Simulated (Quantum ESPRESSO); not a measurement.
# Magnetic state of CaMn2As2 from several starts, part 2 of 2

Does CaMn2As2 prefer parallel or opposed moments, or none?

Quantum ESPRESSO 7.5; PBE; plane waves with GBRV 1.5 PBE potentials, no spin-orbit coupling.

So far, absolute magnetization (μB): step 2 (start 1: ferro ++) 5.91.

### Step 3. Run 2, typed as antiferro q=(0,1/2,0) +−−+

This order needs a doubled cell of 10 atoms. The wavevector q is in fractions of the reciprocal vectors of the crystal's primitive cell, as the cells of these inputs are built from it; moments change sign between cells as cos(2π q·R).

The input, pw.in:

```
&CONTROL
  calculation = 'scf'
  prefix = 'pwscf'
  outdir = './tmp'
  pseudo_dir = './pseudo'
  disk_io = 'nowf'
/
&SYSTEM
  ibrav = 0
  celldm(1) = 8
  nat = 10
  ntyp = 4
  ecutwfc = 40
  ecutrho = 280
  nbnd = 64
  occupations = 'smearing'
  smearing = 'fd'
  degauss = 0.00367493
  nspin = 2
  starting_magnetization(1) = 0
  starting_magnetization(2) = 0.2333
  starting_magnetization(3) = -0.2333
  starting_magnetization(4) = 0
/
&ELECTRONS
  conv_thr = 2d-08
  electron_maxstep = 150
  mixing_beta = 0.3
/
ATOMIC_SPECIES
Ca     40.0780 ca_pbe_v1.uspp.F.UPF
Mn1    54.9380 mn_pbe_v1.5.uspp.F.UPF
Mn2    54.9380 mn_pbe_v1.5.uspp.F.UPF
As     74.9216 as_pbe_v1.uspp.F.UPF
CELL_PARAMETERS alat
   0.9449428353769    0.0000000000000    0.0000000000000
  -0.9449428354005    1.6366890011138    0.0000000000000
   0.0000000000000    0.0000000000000    1.6524556556542
ATOMIC_POSITIONS crystal
Ca      0.0000000000    0.0000000000    0.0000000000
Ca      0.0000000000    0.5000000000    0.0000000000
Mn1     0.3333333300    0.3333333350    0.6158690000
Mn2     0.3333333300    0.8333333350    0.6158690000
Mn2     0.6666666700    0.1666666650    0.3841310000
Mn1     0.6666666700    0.6666666650    0.3841310000
As      0.6666666700    0.1666666650    0.7290990000
As      0.6666666700    0.6666666650    0.7290990000
As      0.3333333300    0.3333333350    0.2709010000
As      0.3333333300    0.8333333350    0.2709010000
K_POINTS automatic
10 5 6 0 0 0
```

Run with:

```console
> OMP_NUM_THREADS=1 mpirun -n 4 pw.x -nk 4 -in pw.in > pw.out
```

Log:

```text
[banner, memory and clock lines left out]
Program PWSCF v.7.5 starts

     Message from routine setup:
     using ibrav=0 with symmetry is DISCOURAGED, use correct ibrav instead

     bravais-lattice index     =            0
     lattice parameter (alat)  =       8.0000  a.u.
     unit-cell volume          =    1308.4932 (a.u.)^3
     number of atoms/cell      =           10
     number of atomic types    =            4
     number of electrons       =       100.00
     number of Kohn-Sham states=           64
     kinetic-energy cutoff     =      40.0000  Ry
     charge density cutoff     =     280.0000  Ry
     scf convergence threshold =      2.0E-08
     mixing beta               =       0.3000
     number of iterations used =            8  plain     mixing
     Exchange-correlation= SLA  PW   PBE  PBE
                           (   1   4   3   4   0   0   0)

     celldm(1)=   8.000000  celldm(2)=   0.000000  celldm(3)=   0.000000
     celldm(4)=   0.000000  celldm(5)=   0.000000  celldm(6)=   0.000000

     crystal axes: (cart. coord. in units of alat)
               a(1) = (   0.944943   0.000000   0.000000 )
               a(2) = (  -0.944943   1.636689   0.000000 )
               a(3) = (   0.000000   0.000000   1.652456 )

     reciprocal axes: (cart. coord. in units 2 pi/alat)
               b(1) = (  1.058265  0.610990 -0.000000 )
               b(2) = (  0.000000  0.610990  0.000000 )
               b(3) = (  0.000000 -0.000000  0.605160 )

     PseudoPot. # 1 for Ca read from file:
     ca_pbe_v1.uspp.F.UPF
     Pseudo is Ultrasoft + core correction, Zval = 10.0

     PseudoPot. # 2 for Mn read from file:
     mn_pbe_v1.5.uspp.F.UPF
     Pseudo is Ultrasoft + core correction, Zval = 15.0

     PseudoPot. # 3 for Mn read from file:
     mn_pbe_v1.5.uspp.F.UPF
     Pseudo is Ultrasoft + core correction, Zval = 15.0

     PseudoPot. # 4 for As read from file:
     as_pbe_v1.uspp.F.UPF
     Pseudo is Ultrasoft + core correction, Zval =  5.0

     atomic species   valence    mass     pseudopotential
     Ca               10.00    40.07800     Ca( 1.00)
     Mn1              15.00    54.93800     Mn( 1.00)
     Mn2              15.00    54.93800     Mn( 1.00)
     As                5.00    74.92160     As( 1.00)

     Starting magnetic structure
     atomic species   magnetization
     Ca              0.000
     Mn1             0.233
     Mn2            -0.233
     As              0.000

      4 Sym. Ops., with inversion, found

   Cartesian axes

     site n.     atom                  positions (alat units)
         1        Ca     tau(   1) = (   0.0000000   0.0000000   0.0000000  )
         2        Ca     tau(   2) = (  -0.4724714   0.8183445   0.0000000  )
         3        Mn1    tau(   3) = (  -0.0000000   0.5455630   1.0176962  )
         4        Mn2    tau(   4) = (  -0.4724714   1.3639075   1.0176962  )
         5        Mn2    tau(   5) = (   0.4724714   0.2727815   0.6347594  )
         6        Mn1    tau(   6) = (   0.0000000   1.0911260   0.6347594  )
         7        As     tau(   7) = (   0.4724714   0.2727815   1.2048038  )
         8        As     tau(   8) = (   0.0000000   1.0911260   1.2048038  )
         9        As     tau(   9) = (  -0.0000000   0.5455630   0.4476519  )
        10        As     tau(  10) = (  -0.4724714   1.3639075   0.4476519  )

     number of k points=    96  Fermi-Dirac smearing, width (Ry)=  0.0037
                       cart. coord. in units 2pi/alat
        k(    1) = (   0.0000000   0.0000000   0.0000000), wk =   0.0033333
        k(    2) = (   0.0000000   0.0000000   0.1008600), wk =   0.0066667
        k(    3) = (   0.0000000   0.0000000   0.2017200), wk =   0.0066667
        k(    4) = (   0.0000000   0.0000000  -0.3025800), wk =   0.0033333
        k(    5) = (   0.0000000   0.1221979   0.0000000), wk =   0.0066667
        [... 91 further k-points ...]

     Dense  grid:   103499 G-vectors     FFT dimensions: (  45,  81,  72)

     Smooth grid:    44787 G-vectors     FFT dimensions: (  32,  64,  54)

     Check: negative core charge=   -0.000021
     Generating pointlists ...
     new r_m :   0.2911 (alat units)  2.3289 (a.u.) for type    1
     new r_m :   0.2351 (alat units)  1.8811 (a.u.) for type    2
     new r_m :   0.2351 (alat units)  1.8811 (a.u.) for type    3
     new r_m :   0.2351 (alat units)  1.8811 (a.u.) for type    4

     Initial potential from superposition of free atoms

     starting charge      97.9878, renormalised to     100.0000
     Starting wfcs are   88 randomized atomic wfcs

     Self-consistent Calculation

     iteration #  1     ecut=    40.00 Ry     beta= 0.30
     Davidson diagonalization with overlap
     ethr =  1.00E-02,  avg # of iterations =  2.0

     total energy              =   -1155.65766080 Ry
     estimated scf accuracy    <       2.25176334 Ry

     total magnetization       =    -0.00 Bohr mag/cell
     absolute magnetization    =    13.39 Bohr mag/cell

     iteration #  2     ecut=    40.00 Ry     beta= 0.30
     Davidson diagonalization with overlap
     ethr =  2.25E-03,  avg # of iterations =  2.6

     total energy              =   -1155.88854835 Ry
     estimated scf accuracy    <       1.29954899 Ry

     total magnetization       =     0.00 Bohr mag/cell
     absolute magnetization    =    12.91 Bohr mag/cell

     [... further iterations left out ...]

     iteration # 18     ecut=    40.00 Ry     beta= 0.30
     Davidson diagonalization with overlap
     ethr =  1.03E-10,  avg # of iterations =  2.0

     total energy              =   -1156.15388988 Ry
     estimated scf accuracy    <       0.00000002 Ry

     total magnetization       =     0.00 Bohr mag/cell
     absolute magnetization    =    14.86 Bohr mag/cell

     iteration # 19     ecut=    40.00 Ry     beta= 0.30
     Davidson diagonalization with overlap
     ethr =  2.25E-11,  avg # of iterations =  3.9

     Magnetic moment per site  (integrated on atomic sphere of radius R)
     atom   1 (R=0.291)  charge=  8.3942  magn=  0.0014
     atom   2 (R=0.291)  charge=  8.3941  magn= -0.0014
     atom   3 (R=0.235)  charge= 13.0799  magn=  3.2553
     atom   4 (R=0.235)  charge= 13.0795  magn= -3.2552
     atom   5 (R=0.235)  charge= 13.0795  magn= -3.2552
     atom   6 (R=0.235)  charge= 13.0799  magn=  3.2553
     atom   7 (R=0.235)  charge=  2.7155  magn= -0.0064
     atom   8 (R=0.235)  charge=  2.7157  magn=  0.0065
     atom   9 (R=0.235)  charge=  2.7157  magn=  0.0065
     atom  10 (R=0.235)  charge=  2.7155  magn= -0.0064

     End of self-consistent calculation

     Number of k-points >= 100: set verbosity='high' to print the bands.

     the Fermi energy is     9.9654 ev

!    total energy              =   -1156.15388990 Ry
     estimated scf accuracy    <          1.7E-09 Ry
     smearing contrib. (-TS)   =      -0.00232358 Ry
     internal energy E=F+TS    =   -1156.15156632 Ry

     The total energy is F=E-TS. E is the sum of the following terms:
     one-electron contribution =    -704.88426741 Ry
     hartree contribution      =     386.26275361 Ry
     xc contribution           =    -257.38107312 Ry
     ewald contribution        =    -580.14897939 Ry

     total magnetization       =     0.00 Bohr mag/cell
     absolute magnetization    =    14.86 Bohr mag/cell

     convergence has been achieved in  19 iterations
```

Elapsed: 7.4 min, on 4 MPI ranks of Intel Xeon 6975P-C (Granite Rapids), shared host; peak memory 1.9 GiB; 30 min of CPU time.

Spin moment in the atom's sphere by atom:

| atom | spin moment in the atom's sphere (μB) |
| --- | --- |
| Ca1 | 0.00 |
| Ca2 | 0.00 |
| Mn3 | 3.26 |
| Mn4 | -3.26 |
| Mn5 | -3.26 |
| Mn6 | 3.26 |
| As7 | -0.01 |
| As8 | 0.01 |
| As9 | 0.01 |
| As10 | -0.01 |

Numbers from this step:

- smearing term TS: 0.03161 eV
- magnetization: 0 μB
- absolute magnetization: 14.86 μB
- final state: antiferromagnetic

Spin density in the bc plane at fractional x = 0.333, with atoms of Mn and As within 0.2 Å of it.

Values in e/Å³, 10 rows by 16 columns, each cell a mean:
```
 0.0  0.0  0.0  0.0  0.0  0.0  0.0  0.0  0.0  0.0  0.0  0.0  0.0  0.0  0.0  0.0
 0.0  0.0  0.0  0.0  0.0  0.0  0.0  0.0  0.0  0.0  0.0  0.0  0.0  0.0  0.0  0.0
 0.0  0.0  0.0  0.0  0.2  0.4  0.2  0.0  0.0  0.0  0.0  0.0 -0.2 -0.4 -0.2  0.0
 0.0  0.0  0.0  0.2  1.8  4.1  1.4  0.1  0.0  0.0  0.0 -0.2 -1.8 -4.1 -1.3 -0.1
 0.0  0.0  0.0  0.1  0.7  1.7  0.5  0.1  0.0  0.0  0.0 -0.1 -0.7 -1.7 -0.5 -0.1
 0.0 -0.1  0.0  0.0  0.0  0.0  0.0  0.0  0.0  0.1  0.0  0.0  0.0  0.0  0.0  0.0
 0.0 -0.1  0.0  0.0  0.0  0.0  0.0  0.0  0.0  0.1  0.0  0.0  0.0  0.0  0.0  0.0
 0.0  0.0  0.0  0.0  0.0  0.0  0.0  0.0  0.0  0.0  0.0  0.0  0.0  0.0  0.0  0.0
 0.0  0.0  0.0  0.0  0.0  0.0  0.0  0.0  0.0  0.0  0.0  0.0  0.0  0.0  0.0  0.0
 0.0  0.0  0.0  0.0  0.0  0.0  0.0  0.0  0.0  0.0  0.0  0.0  0.0  0.0  0.0  0.0
```
Columns run along b (8.0 Å), rows up along c (7.0 Å). Atoms in or near the plane, at fractional coordinates: Mn at (0.33, 0.62), Mn at (0.83, 0.62), As at (0.33, 0.27), As at (0.83, 0.27).

Valence density in the bc plane at fractional x = 0.333, with atoms of Mn and As within 0.2 Å of it. It is the smooth field of the valence electrons, not physical close to the nuclei.

Values in e/Å³, 10 rows by 16 columns, each cell a mean:
```
 0  0  0  0  0  0  0  0  0  0  0  0  0  0  0  0
 0  0  0  0  0  0  0  0  0  0  0  0  0  0  0  0
 0  0  0  0  1  2  1  0  0  0  0  0  1  2  1  0
 0  0  0  1  8 15  6  0  0  0  0  1  8 15  6  0
 0  0  0  0  3  7  2  0  0  0  0  0  3  7  2  0
 0  0  0  0  0  1  0  0  0  0  0  0  0  1  0  0
 0  0  0  0  0  1  0  0  0  0  0  0  0  1  0  0
 0  0  0  0  0  1  0  0  0  0  0  0  0  1  0  0
 0  0  0  0  0  0  0  0  0  0  0  0  0  0  0  0
 0  0  0  0  0  0  0  0  0  0  0  0  0  0  0  0
```
Columns run along b (8.0 Å), rows up along c (7.0 Å). Atoms in or near the plane, at fractional coordinates: Mn at (0.33, 0.62), Mn at (0.83, 0.62), As at (0.33, 0.27), As at (0.83, 0.27).

### Step 4. Run 3, typed as antiferro +−

The input, pw.in:

```
&CONTROL
  calculation = 'scf'
  prefix = 'pwscf'
  outdir = './tmp'
  pseudo_dir = './pseudo'
  disk_io = 'nowf'
/
&SYSTEM
  ibrav = 0
  celldm(1) = 8
  nat = 5
  ntyp = 4
  ecutwfc = 40
  ecutrho = 280
  nbnd = 34
  occupations = 'smearing'
  smearing = 'fd'
  degauss = 0.00367493
  nspin = 2
  starting_magnetization(1) = 0
  starting_magnetization(2) = 0.2333
  starting_magnetization(3) = -0.2333
  starting_magnetization(4) = 0
/
&ELECTRONS
  conv_thr = 1d-08
  electron_maxstep = 150
  mixing_beta = 0.3
/
ATOMIC_SPECIES
Ca     40.0780 ca_pbe_v1.uspp.F.UPF
Mn1    54.9380 mn_pbe_v1.5.uspp.F.UPF
Mn2    54.9380 mn_pbe_v1.5.uspp.F.UPF
As     74.9216 as_pbe_v1.uspp.F.UPF
CELL_PARAMETERS alat
   0.9449428353769    0.0000000000000    0.0000000000000
  -0.4724714177002    0.8183445005569    0.0000000000000
   0.0000000000000    0.0000000000000    1.6524556556542
ATOMIC_POSITIONS crystal
Ca      0.0000000000    0.0000000000    0.0000000000
Mn1     0.3333333300    0.6666666700    0.6158690000
Mn2     0.6666666700    0.3333333300    0.3841310000
As      0.6666666700    0.3333333300    0.7290990000
As      0.3333333300    0.6666666700    0.2709010000
K_POINTS automatic
10 10 6 0 0 0
```

Log:

```text
     [... lines left out ...]
Program PWSCF v.7.5 starts
     [... lines left out ...]
     number of atoms/cell      =            5
     [... lines left out ...]
     number of electrons       =        50.00
     number of Kohn-Sham states=           34
     kinetic-energy cutoff     =      40.0000  Ry
     charge density cutoff     =     280.0000  Ry
     scf convergence threshold =      1.0E-08
     [... lines left out ...]
      6 Sym. Ops. (no inversion) found
     [... lines left out ...]
     number of k points=    72  Fermi-Dirac smearing, width (Ry)=  0.0037
     [... lines left out ...]
     iteration # 16     ecut=    40.00 Ry     beta= 0.30
     [... lines left out ...]
     Magnetic moment per site  (integrated on atomic sphere of radius R)
     atom   1 (R=0.291)  charge=  8.3936  magn=  0.0000
     atom   2 (R=0.235)  charge= 13.0780  magn=  3.2036
     atom   3 (R=0.235)  charge= 13.0780  magn= -3.2036
     atom   4 (R=0.235)  charge=  2.7107  magn= -0.0135
     atom   5 (R=0.235)  charge=  2.7107  magn=  0.0135
     [... lines left out ...]
     the Fermi energy is    10.1469 ev
!    total energy              =    -578.08806750 Ry
     estimated scf accuracy    <          1.6E-09 Ry
     smearing contrib. (-TS)   =      -0.00162385 Ry
     [... lines left out ...]
     total magnetization       =     0.00 Bohr mag/cell
     absolute magnetization    =     7.40 Bohr mag/cell
     convergence has been achieved in  16 iterations
```

The job ended after 77 s (4 MPI ranks; peak memory 0.74 GiB; 5.1 min of CPU time).

Spin moment in the atom's sphere by atom:

| atom | spin moment in the atom's sphere (μB) |
| --- | --- |
| Ca1 | 0.00 |
| Mn2 | 3.20 |
| Mn3 | -3.20 |
| As4 | -0.01 |
| As5 | 0.01 |

Read from the output:

| Property | Result |
| --- | --- |
| smearing term TS | 0.02209 eV |
| magnetization | 0 μB |
| absolute magnetization | 7.399 μB |
| final state | antiferromagnetic |

### Step 5. Run 4 (antiferro q=(0,1/2,0) +−+−)

The cell is doubled to 10 atoms to hold this order.

The input, pw.in:

```
&CONTROL
  calculation = 'scf'
  prefix = 'pwscf'
  outdir = './tmp'
  pseudo_dir = './pseudo'
  disk_io = 'nowf'
/
&SYSTEM
  ibrav = 0
  celldm(1) = 8
  nat = 10
  ntyp = 4
  ecutwfc = 40
  ecutrho = 280
  nbnd = 64
  occupations = 'smearing'
  smearing = 'fd'
  degauss = 0.00367493
  nspin = 2
  starting_magnetization(1) = 0
  starting_magnetization(2) = 0.2333
  starting_magnetization(3) = -0.2333
  starting_magnetization(4) = 0
/
&ELECTRONS
  conv_thr = 2d-08
  electron_maxstep = 150
  mixing_beta = 0.3
/
ATOMIC_SPECIES
Ca     40.0780 ca_pbe_v1.uspp.F.UPF
Mn1    54.9380 mn_pbe_v1.5.uspp.F.UPF
Mn2    54.9380 mn_pbe_v1.5.uspp.F.UPF
As     74.9216 as_pbe_v1.uspp.F.UPF
CELL_PARAMETERS alat
   0.9449428353769    0.0000000000000    0.0000000000000
  -0.9449428354005    1.6366890011138    0.0000000000000
   0.0000000000000    0.0000000000000    1.6524556556542
ATOMIC_POSITIONS crystal
Ca      0.0000000000    0.0000000000    0.0000000000
Ca      0.0000000000    0.5000000000    0.0000000000
Mn1     0.3333333300    0.3333333350    0.6158690000
Mn2     0.3333333300    0.8333333350    0.6158690000
Mn1     0.6666666700    0.1666666650    0.3841310000
Mn2     0.6666666700    0.6666666650    0.3841310000
As      0.6666666700    0.1666666650    0.7290990000
As      0.6666666700    0.6666666650    0.7290990000
As      0.3333333300    0.3333333350    0.2709010000
As      0.3333333300    0.8333333350    0.2709010000
K_POINTS automatic
10 5 6 0 0 0
```

Log:

```text
     [... lines left out ...]
Program PWSCF v.7.5 starts
     [... lines left out ...]
     number of atoms/cell      =           10
     [... lines left out ...]
     number of electrons       =       100.00
     number of Kohn-Sham states=           64
     kinetic-energy cutoff     =      40.0000  Ry
     charge density cutoff     =     280.0000  Ry
     scf convergence threshold =      2.0E-08
     [... lines left out ...]
      4 Sym. Ops., with inversion, found ( 2 have fractional translation)
     [... lines left out ...]
     number of k points=    96  Fermi-Dirac smearing, width (Ry)=  0.0037
     [... lines left out ...]
     iteration # 15     ecut=    40.00 Ry     beta= 0.30
     [... lines left out ...]
     Magnetic moment per site  (integrated on atomic sphere of radius R)
     atom   1 (R=0.291)  charge=  8.3958  magn=  0.0000
     atom   2 (R=0.291)  charge=  8.3958  magn=  0.0000
     atom   3 (R=0.235)  charge= 13.0914  magn=  2.9788
     atom   4 (R=0.235)  charge= 13.0914  magn= -2.9788
     atom   5 (R=0.235)  charge= 13.0914  magn=  2.9788
     atom   6 (R=0.235)  charge= 13.0914  magn= -2.9788
     atom   7 (R=0.235)  charge=  2.6994  magn= -0.0294
     atom   8 (R=0.235)  charge=  2.6994  magn=  0.0294
     atom   9 (R=0.235)  charge=  2.6994  magn= -0.0294
     atom  10 (R=0.235)  charge=  2.6994  magn=  0.0294
     [... lines left out ...]
     the Fermi energy is     9.8570 ev
!    total energy              =   -1156.12793892 Ry
     estimated scf accuracy    <       0.00000002 Ry
     smearing contrib. (-TS)   =      -0.00428778 Ry
     [... lines left out ...]
     total magnetization       =     0.00 Bohr mag/cell
     absolute magnetization    =    13.66 Bohr mag/cell
     convergence has been achieved in  15 iterations
```

The job ended after 7.1 min (4 MPI ranks; peak memory 1.9 GiB; 28 min of CPU time).

Numbers from this step:

```
smearing term TS       : 0.05834 eV
magnetization          : 0 μB
absolute magnetization : 13.66 μB
final state            : antiferromagnetic
largest moment         : 2.979 μB
```

### Step 6. Run 5 (no spin polarisation)

The input, pw.in:

```
&CONTROL
  calculation = 'scf'
  prefix = 'pwscf'
  outdir = './tmp'
  pseudo_dir = './pseudo'
  disk_io = 'nowf'
/
&SYSTEM
  ibrav = 0
  celldm(1) = 8
  nat = 5
  ntyp = 3
  ecutwfc = 40
  ecutrho = 280
  nbnd = 34
  occupations = 'smearing'
  smearing = 'fd'
  degauss = 0.00367493
/
&ELECTRONS
  conv_thr = 1d-08
  electron_maxstep = 150
  mixing_beta = 0.3
/
ATOMIC_SPECIES
Ca     40.0780 ca_pbe_v1.uspp.F.UPF
Mn     54.9380 mn_pbe_v1.5.uspp.F.UPF
As     74.9216 as_pbe_v1.uspp.F.UPF
CELL_PARAMETERS alat
   0.9449428353769    0.0000000000000    0.0000000000000
  -0.4724714177002    0.8183445005569    0.0000000000000
   0.0000000000000    0.0000000000000    1.6524556556542
ATOMIC_POSITIONS crystal
Ca      0.0000000000    0.0000000000    0.0000000000
Mn      0.3333333300    0.6666666700    0.6158690000
Mn      0.6666666700    0.3333333300    0.3841310000
As      0.6666666700    0.3333333300    0.7290990000
As      0.3333333300    0.6666666700    0.2709010000
K_POINTS automatic
10 10 6 0 0 0
```

Log:

```text
     [... lines left out ...]
Program PWSCF v.7.5 starts
     [... lines left out ...]
     number of atoms/cell      =            5
     [... lines left out ...]
     number of electrons       =        50.00
     number of Kohn-Sham states=           34
     kinetic-energy cutoff     =      40.0000  Ry
     charge density cutoff     =     280.0000  Ry
     scf convergence threshold =      1.0E-08
     [... lines left out ...]
     12 Sym. Ops., with inversion, found
     [... lines left out ...]
     number of k points=    72  Fermi-Dirac smearing, width (Ry)=  0.0037
     [... lines left out ...]
     iteration # 12     ecut=    40.00 Ry     beta= 0.30
     [... lines left out ...]
     the Fermi energy is     9.7181 ev
!    total energy              =    -577.98597325 Ry
     estimated scf accuracy    <          8.3E-09 Ry
     smearing contrib. (-TS)   =      -0.00547850 Ry
     [... lines left out ...]
     convergence has been achieved in  12 iterations
```

Elapsed: 30 s, on 4 MPI ranks; peak memory 0.48 GiB.

This step gave:

* smearing term TS: 0.07454 eV
* final state: non-magnetic (no spin polarisation)

### Step 7. Ranking

An order is kept where moments of 0.15 μB or more survive with the typed signs; meshes match where a doubled cell samples the same k points as the first cell.

Orders:

| start | final state | typed order kept | energy over the lowest (meV a seeded atom) | largest site moment (μB) | net moment (μB a cell of the first run) | mesh matched | CPU time (s) |
| --- | --- | --- | --- | --- | --- | --- | --- |
| ferro ++ | ferromagnetic | yes | 213.7 | 2.548 | 5.285 | yes | 251.8 |
| antiferro q=(0,1/2,0) +--+ | antiferromagnetic | yes | 75.67 | 3.255 | 0 | yes | 1785 |
| antiferro +- | antiferromagnetic | yes | 0 | 3.204 | 0 | yes | 306.1 |
| antiferro q=(0,1/2,0) +-+- | antiferromagnetic | yes | 163.9 | 2.979 | 0 | yes | 1702 |
| no spin polarisation | non-magnetic | - | 694.5 | 0 | 0 | yes | 117.3 |

### Step 8. What came out

| Property | Result |
| --- | --- |
| lowest state found | antiferromagnetic (from antiferro +-) |
| largest site moment | 3.20 μB |
| next state with moments | antiferromagnetic, 75.7 meV a seeded atom higher |
| state without moments | 695 meV a seeded atom higher |

What this shows: This is the lowest of 5 collinear or spinless starts, no proof of the ground state.

[Logs and program files are shortened in this print: banners, set-up blocks, solver, clock and traceback lines can be left out without a mark of their own.]

[Logs are printed without paths, hosts, clocks, repeated set-up lines and the standing remarks that a program may print on its own settings, such as how far it seeks lower states.]

[Hosts, paths, dates, database ids (printed as entryN), source tags and the programs' standing remarks are cut or masked in the printed files.]

[Where a cell is said to come from a database of computed structures, the database is the Materials Project.]
